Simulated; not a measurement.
**WS2 (Tungstenite): a sound gap and some common mistakes**

How do typical input mistakes show in the output? The test case is WS2 (Tungstenite).

Program: an electronic-structure code. Level of theory: DFT, PBE, plane waves, PAW. Results are calculated unless marked as measured.

The database entry behind the starting cell differs from later determinations by our own check (an axis about 1.4 % long against later determinations), so it need not match the best structure at ambient conditions.

### Step 1. The structure

It takes space group P6_3/mmc (No. 194, hexagonal). The conventional cell has a = 3.180 Å, b = 3.180 Å, c = 12.500 Å, α = 90.00°, β = 90.00°, γ = 120.00°. Nearest to W lie 6 S at 2.41 Å. S has 3 W at 2.41 Å nearest. Farther neighbours and most contacts between anions are not listed.

The cell and positions come from the Crystallography Open Database and are kept as given unless a step says otherwise. Spin-orbit coupling is left out unless a step names it. The default PAW set here is soft_2. Its files were made with PBE.

### Step 2. The sound run: PBE bands

The cheap functional maps the bands first; the places of the edges decide which points the dearer methods must see.

input.yaml

```yaml
crystal:
  lattice:
    - [3.18, 0.0, 0.0]
    - [-1.59, 2.753960784, 0.0]
    - [0.0, 0.0, 12.5]
  atoms:
    - { symbol: W, position: [0.3333333333, 0.6666666667, 0.25] }
    - { symbol: W, position: [0.6666666667, 0.3333333333, 0.75] }
    - { symbol: S, position: [0.3333333333, 0.6666666667, 0.625] }
    - { symbol: S, position: [0.6666666667, 0.3333333333, 0.125] }
    - { symbol: S, position: [0.3333333333, 0.6666666667, 0.875] }
    - { symbol: S, position: [0.6666666667, 0.3333333333, 0.375] }
kpoints:
  mp_grid: { grid: [12, 12, 2] }
  band_path:
    path:
      - [[0.0, 0.0, 0.0], [0.5, 0.0, 0.0], [0.33333333, 0.33333333, 0.0], [0.0, 0.0, 0.0], [0.0, 0.0, 0.5], [0.5, 0.0, 0.5], [0.33333333, 0.33333333, 0.5], [0.0, 0.0, 0.5]]
      - [[0.5, 0.0, 0.5], [0.5, 0.0, 0.0]]
      - [[0.33333333, 0.33333333, 0.5], [0.33333333, 0.33333333, 0.0]]
    npoints: 10
hamiltonian:
  xc: pbe
scf:
  occupations: { method: fermi_dirac, width: 0.02 }
  n_extra_bands: 6
output:
  eigenvalues: true
  write_density: true
  write_potential: true
  elf: true
  volumetric_format: npy
```

Started as:

```
$ dft run input.yaml --threads 3 --pin off --max-ram 64512MiB --backend cuda --events-out ev --progress --plain --runs-dir out --devices 1 --max-vram 24GiB  # rebuilt from the run's record
```

Numbers of over 12 decimals in the logs are rounded to 6 here.

Output:

```text
scf.n_extra_bands = 6 over 26 filled bands (N_el = 52.0): the run solves 32 bands
GPUs: using 1 of 1 available (devices: 1).
Engine: dft, x86_64-unknown-linux-gnu
Pseudopotentials: kind: paw
Pseudopotential: W, paw, valence charge 14, recommended cutoff 420 eV (normal), W.paw
Pseudopotential: S, paw, valence charge 6, recommended cutoff 420 eV (normal), S.paw
Functional definition: PBE
  parameter kappa = 0.804
  parameter beta = 0.066725
  exchange = pbe_x(kappa = kappa, mu = beta*pi^2/3)
  correlation = pbe_c(beta = beta)
device memory: the entry about to start is reckoned to put 2.8 GiB on a device that reports 70.0 GiB free (of which the cap on the GPU budget leaves the run 24.0 GiB)
GPU FFT provider: cuFFT
GPU libraries: cuBLAS 13.8.2, cuFFT 12.4.0, cuSOLVER 12.3.4
Crystal: 6 atoms, lattice volume = 109.470 Å³
Basis set: ecut = 420 eV, 2129 PW (Γ)
Bands: 32, of which v1, the nominal top of the filled ones, is band 26 counted from 1 (25 counted from 0)
Symmetry: 24 space group operations
Space group: P63/mmc (ITA 194), of the structure as read, at distance tolerance 4.8e-5 Å
k-points: 38 of 288
Non-local potential: W, projectors of the file, l = 0: 3, l = 1: 2, l = 2: 2, l = 3: 1
Non-local potential: S, projectors of the file, l = 0: 2, l = 1: 2, l = 2: 2
PAW form: soft (Blöchl's): semilocal exchange-correlation on the pseudo side does not see the compensation charge
PAW one-centre angular grid: W, 590 points (default); XC on 64 Gauss nodes
PAW one-centre angular grid: S, 110 points (default); XC on 64 Gauss nodes
Initial density: superposition of atomic densities (neutral atoms: chi_scale 0, normalization atom), corrected by the library's trained network
Initial wavefunctions: pseudopotential atomic-orbital guess
GPU buffer pool allocated for 51840 grid points (all kernels)
GPU transforms: local potential and band sums: pruned to the plane-wave sphere, on 24×24×90
Functional: x = pbe(κ = 0.804, μ = 0.219515), c = pbe(β = 0.066725)
SCF iter   1: F=—  HF=-24382.790702 eV  |F-HF|=—  |Δ(HF+E_count)|=         —  Δρ=5.08e-3  dr2=1.58e-2  ethr=1.77e-3  ⟨swp⟩=6.8  Hψ=5856  notcnv=0
preconditioner: auto → Resta (q_TF=auto, 2.410 Å⁻¹)  ε∞=7.5  [insulator: Δε(μ)=1.041 eV  Ē_g=8.375 eV  σ=0.020 eV  W_gap=1.00  n_scr=26 (ndim 8)  ℏωp=21.3 eV  f_vac=0.025  D(μ)=0.00/eV (n_scr^D=0)  ε∞_Penn≈7.5]
SCF iter   2: F=—  HF=-24382.795254 eV  |F-HF|=—  |Δ(HF+E_count)|=   4.55e-3  Δρ=2.71e-3  dr2=2.08e-3  ethr=3.05e-5  ⟨swp⟩=2.7  Hψ=2147  notcnv=0  defer=19
SCF iter   3: F=—  HF=-24382.799053 eV  |F-HF|=—  |Δ(HF+E_count)|=   3.80e-3  Δρ=1.18e-3  dr2=4.41e-4  ethr=3.99e-6  ⟨swp⟩=2.1  Hψ=1904  notcnv=0  defer=19
SCF iter   4: F=—  HF=-24382.800012 eV  |F-HF|=—  |Δ(HF+E_count)|=   9.59e-4  Δρ=6.46e-5  dr2=5.57e-6  ethr=8.48e-7  ⟨swp⟩=2.0  Hψ=1957  notcnv=0  defer=19
SCF iter   5: F=—  HF=-24382.800076 eV  |F-HF|=—  |Δ(HF+E_count)|=   6.39e-5  Δρ=1.40e-5  dr2=2.47e-7  ethr=1.07e-8  ⟨swp⟩=2.0  Hψ=1981  notcnv=0  defer=19
SCF iter   6: F=-24382.800076 eV  HF=-24382.800076 eV  |F-HF|=1.32e-8  |Δ(HF+E_count)|=   4.35e-8  Δρ=4.97e-6  dr2=3.39e-8  ethr=1.92e-10  ⟨swp⟩=5.0  Hψ=3387  notcnv=0
SCF 1 converged in 6 iterations: F = -24382.800076 eV  dr2 = 3.39e-8
[...]
device memory: the entry about to start is reckoned to put 4.1 GiB on a device that reports 70.0 GiB free (of which the cap on the GPU budget leaves the run 24.0 GiB)
NSCF: frozen V_eff on 93 k-points, pencils in batches of 32, up to order 144
SCF converged after 6 iterations
Free energy (F): -24382.800076 eV
Harris-Foulkes:  -24382.800076 eV  (|F-HF|=1.32e-8)
Internal energy: -24382.800076 eV  (E = F + TS)
E sigma→0 (E₀):  -24382.800076 eV
Fermi energy:    11.770596 eV
--- Per-component energies (eV) ---
  E_band       = -396.018224
  E_kinetic    = 1332.608857
  E_local      = -3640.450374  (includes V_loc(G=0)·N_el)
  E_nonlocal   = 114.706317
  E_hartree    = 1448.734833
  E_xc         = -924.382891
  E_vxc        = -830.174297  (∫ρ·V_xc dr)
  E_paw        = -19526.253582  (= ΣΔE_a)
  E_vpaw       = -270.179726  (= ΣTr[D̂ρ^β])
  E_aug_tail   = -0.000119  (compensation charges beyond the density's cutoff)
  E_ewald      = -3187.763116
  E_smearing   = -0.000000  (= −TS)
  E_closure    = 0.000000  (closes the sum)
  Σ components = -24382.800076   (vs F -24382.800076, Δ=0.00e0)
--- Band table (eV; the first three rows and the last of 38) ---
  k-point 0: bands = [... 22 lower, 8.9992, 9.6946, 10.1737, 11.2656, 13.5107, 13.5107, 13.5185, 13.5185, ... 2 higher]
  k-point 1: bands = [... 22 lower, 8.9779, 8.9779, 10.9618, 10.9618, 13.5075, 13.5075, 13.5075, 13.5075, ... 2 higher]
  k-point 2: bands = [... 22 lower, 9.0316, 9.8655, 10.1766, 11.0492, 13.4090, 13.4104, 13.4680, 13.4953, ... 2 higher]
  k-point 37: bands = [... 22 lower, 8.2313, 8.2313, 10.6058, 10.6058, 12.4366, 12.4366, 13.9181, 13.9181, ... 2 higher]
```

The job ended after 4.5 s (1 × NVIDIA H100 80GB HBM3 (shared by 3 runs) with 3 threads of AMD EPYC 7R13 (Zen 3), shared host; peak memory 0.99 GiB; 5.6 s of CPU time).

The column dr2 measures how far the density is from self-consistency, as an energy; F and HF (Harris–Foulkes) agree once it is small.

Numbers from this step:

```yaml
filled_bands: 26
gap: 1.046 eV
valence_top_at: Γ
conduction_bottom_at: k = (0.167, 0.167, 0.000)
least_direct_gap: 1.739 eV
```

The gap is indirect, with the least direct gap 0.69 eV higher.

### Step 3. Faulty input 1

input.yaml, the sections that differ from step 2:

```yaml
kpoints:
  mp_grid: { grid: [3, 3, 3] }
output:
  eigenvalues: true
# crystal, hamiltonian, scf: as in step 2
```

Output:

```text
[...]
GPUs: using 1 of 1 available (devices: 1).
[...]
GPU FFT provider: cuFFT
GPU libraries: cuBLAS 13.8.2, cuFFT 12.4.0, cuSOLVER 12.3.4
Crystal: 6 atoms, lattice volume = 109.470 Å³
Basis set: ecut = 420 eV, 2129 PW (Γ)
Bands: 32, of which v1, the nominal top of the filled ones, is band 26 counted from 1 (25 counted from 0)
Symmetry: 24 space group operations
[...]
k-points: 6 of 27
[...]
GPU buffer pool allocated for 51840 grid points (all kernels)
[...]
SCF iter   1: F=—  HF=-24382.715940 eV  |F-HF|=—  |Δ(HF+E_count)|=         —  Δρ=8.50e-3  dr2=1.15e-1  ethr=1.77e-3  ⟨swp⟩=6.7  Hψ=905  notcnv=0
[...]
SCF iter   7: F=-24382.706662 eV  HF=-24382.706662 eV  |F-HF|=2.57e-8  |Δ(HF+E_count)|=   5.85e-7  Δρ=3.38e-6  dr2=2.04e-8  ethr=1.92e-10  ⟨swp⟩=6.5  Hψ=592  notcnv=0
SCF 1 converged in 7 iterations: F = -24382.706662 eV  dr2 = 2.04e-8
[...]
SCF converged after 7 iterations
Free energy (F): -24382.706662 eV
[...]
Internal energy: -24382.706662 eV  (E = F + TS)
E sigma→0 (E₀):  -24382.706662 eV
Fermi energy:    11.853128 eV
[...]
--- Band table (eV; the first three rows and the last of 6) ---
  k-point 0: bands = [... 22 lower, 9.0146, 9.6811, 10.1833, 11.2675, 13.5257, 13.5257, 13.5325, 13.5325, ... 2 higher]
  k-point 1: bands = [... 22 lower, 9.0037, 9.0037, 10.7179, 11.1357, 13.5231, 13.5231, 13.5242, 13.5242, ... 2 higher]
  k-point 2: bands = [... 22 lower, 8.9889, 9.0511, 9.3336, 9.5779, 12.9799, 13.2012, 13.3357, 13.6902, ... 2 higher]
  k-point 5: bands = [... 22 lower, 8.2604, 8.2604, 10.6357, 10.7190, 12.4885, 12.4885, 13.6812, 14.2047, ... 2 higher]
```

Elapsed: 3.1 s, on 1 × NVIDIA H100 80GB HBM3 (shared by 3 runs) with 3 threads; peak memory 0.93 GiB.

It printed:

| Item | Value |
| --- | --- |
| Fermi energy | 11.85 eV |
| gap | 1.221 eV |
| least direct gap | 1.721 eV |

What is the fault?

The run ended normally, though the input holds a fault or crude settings.

The fault: gap read off a coarse mesh, no band path. The gap is then the least over a few points, which may miss the edges; the density is rough too. The gap by band count reads 1.22 eV against 1.05 eV.

### Step 4. Faulty input 2

input.yaml: that of step 3 with these lines changed.

```diff
@@ -13,3 +13,3 @@
 kpoints:
-  mp_grid: { grid: [3, 3, 3] }
+  mp_grid: { grid: [12, 12, 2] }
 hamiltonian:
@@ -17,3 +17,3 @@
 scf:
-  occupations: { method: fermi_dirac, width: 0.02 }
+  occupations: { method: fixed }
   n_extra_bands: 6
@@ -21 +21,3 @@
   eigenvalues: true
+basis:
+  ENCUT: 500
```

Output:

```text
Error: YAML parse error: error: line 23 column 3: unknown field `ENCUT`, expected one of ecutwfc, ecutrho_ratio, smooth_cutoff_half_width, xc_grid, low_memory, fft_grid_basis, precision, gaussian, splines
  --> <input>:23:3
   |
21 |   eigenvalues: true
22 | basis:
23 |   ENCUT: 500
   |   ^ unknown field `ENCUT`, expected one of ecutwfc, ecutrho_ratio, smooth_cutoff_half_width, xc_grid, low_memory, fft_grid_basis, precision, gaussian, splines
24 | checkpoint: { write: ck, compress: false, write_wavefunctions: fals…
   |
```

Elapsed: 0.05 s, on 3 threads; peak memory 0.028 GiB.

What is the fault?

The run ended with an error.

The program's message: “Error: YAML parse error: error: line 23 column 3: unknown field `ENCUT`, expected one of ecutwfc, ecutrho_ratio, smooth_cutoff_half_width, xc_grid, low_memory, fft_grid_basis, precision, gaussian, spl …”

The fault: a key or word of another program. The word belongs to another program; here the wavefunction cutoff is basis.ecutwfc, the mesh kpoints.mp_grid and the screened hybrid hse06.

### Step 5. Faulty input 3

input.yaml: that of step 4 with these lines changed.

```diff
@@ -13,3 +13,3 @@
 kpoints:
-  mp_grid: { grid: [12, 12, 2] }
+  mp_grid: { grid: [1, 1, 1] }
 hamiltonian:
@@ -17,3 +17,3 @@
 scf:
-  occupations: { method: fixed }
+  occupations: { method: fermi_dirac, width: 0.02 }
   n_extra_bands: 6
@@ -21,3 +21 @@
   eigenvalues: true
-basis:
-  ENCUT: 500
```

Output:

```text
[...]
GPUs: using 1 of 1 available (devices: 1).
[...]
GPU FFT provider: cuFFT
GPU libraries: cuBLAS 13.8.2, cuFFT 12.4.0, cuSOLVER 12.3.4
Crystal: 6 atoms, lattice volume = 109.470 Å³
Basis set: ecut = 420 eV, 2129 PW (Γ)
Bands: 32, of which v1, the nominal top of the filled ones, is band 26 counted from 1 (25 counted from 0)
Symmetry: 24 space group operations
[...]
k-points: 1
[...]
GPU buffer pool allocated for 51840 grid points (all kernels)
[...]
SCF iter   1: F=—  HF=-24368.669966 eV  |F-HF|=—  |Δ(HF+E_count)|=         —  Δρ=9.80e-2  dr2=2.67e1  ethr=1.77e-3  ⟨swp⟩=6.0  Hψ=141  notcnv=0
[...]
SCF iter   9: F=-24365.301229 eV  HF=-24365.301229 eV  |F-HF|=2.65e-8  |Δ(HF+E_count)|=   6.10e-7  Δρ=4.03e-6  dr2=2.00e-8  ethr=1.92e-10  ⟨swp⟩=4.0  Hψ=102  notcnv=0
SCF 1 converged in 9 iterations: F = -24365.301229 eV  dr2 = 2.00e-8
[...]
SCF converged after 9 iterations
Free energy (F): -24365.301229 eV
[...]
Internal energy: -24365.301229 eV  (E = F + TS)
E sigma→0 (E₀):  -24365.301229 eV
Fermi energy:    13.045620 eV
[...]
--- Band table (eV) ---
  k-point 0: bands = [... 22 lower, 9.5289, 9.9430, 11.0073, 12.0879, 14.0180, 14.0180, 14.0880, 14.0880, ... 2 higher]
```

Elapsed: 2.5 s, on 1 × NVIDIA H100 80GB HBM3 (shared by 3 runs) with 3 threads; peak memory 0.86 GiB; 2 s of CPU time.

It printed:

```
Fermi energy     : 13.05 eV
gap              : 1.930 eV
least direct gap : 1.930 eV
```

What is the fault?

The run ended normally, though the input holds a fault or crude settings.

The fault: gap read at the zone centre alone. One k point gives a poor density, and only the levels at Γ. The gap by band count reads 1.93 eV against 1.05 eV.

### Step 6. Results

```
sound run                                : gap 1.05 eV
gap read off a coarse mesh, no band path : converged, gap 1.22 eV
a key or word of another program         : refused
gap read at the zone centre alone        : converged, gap 1.93 eV
```

What this shows: 2 of the 3 faulty inputs ran to the end and printed a gap: a normal exit is no proof of a sound input, and warnings, forces and pressure in the log are worth a look.

[Paths, hosts, dates, memory and timing lines, banners, echoed tables and standing remarks are left out of the program output.]

[Logs are printed without paths, hosts, clocks, repeated set-up lines and the standing remarks that a program may print on its own settings, such as how far it seeks lower states.]

[Runs of the session that timed out or met a known fault of the program may be left out.]

[Cells called generated may have been cut or substituted from an entry of the Crystallography Open Database or the Materials Project.]

[Hosts, paths, dates, database ids (printed as entryN), source tags and the programs' standing remarks are cut or masked in the printed files.]
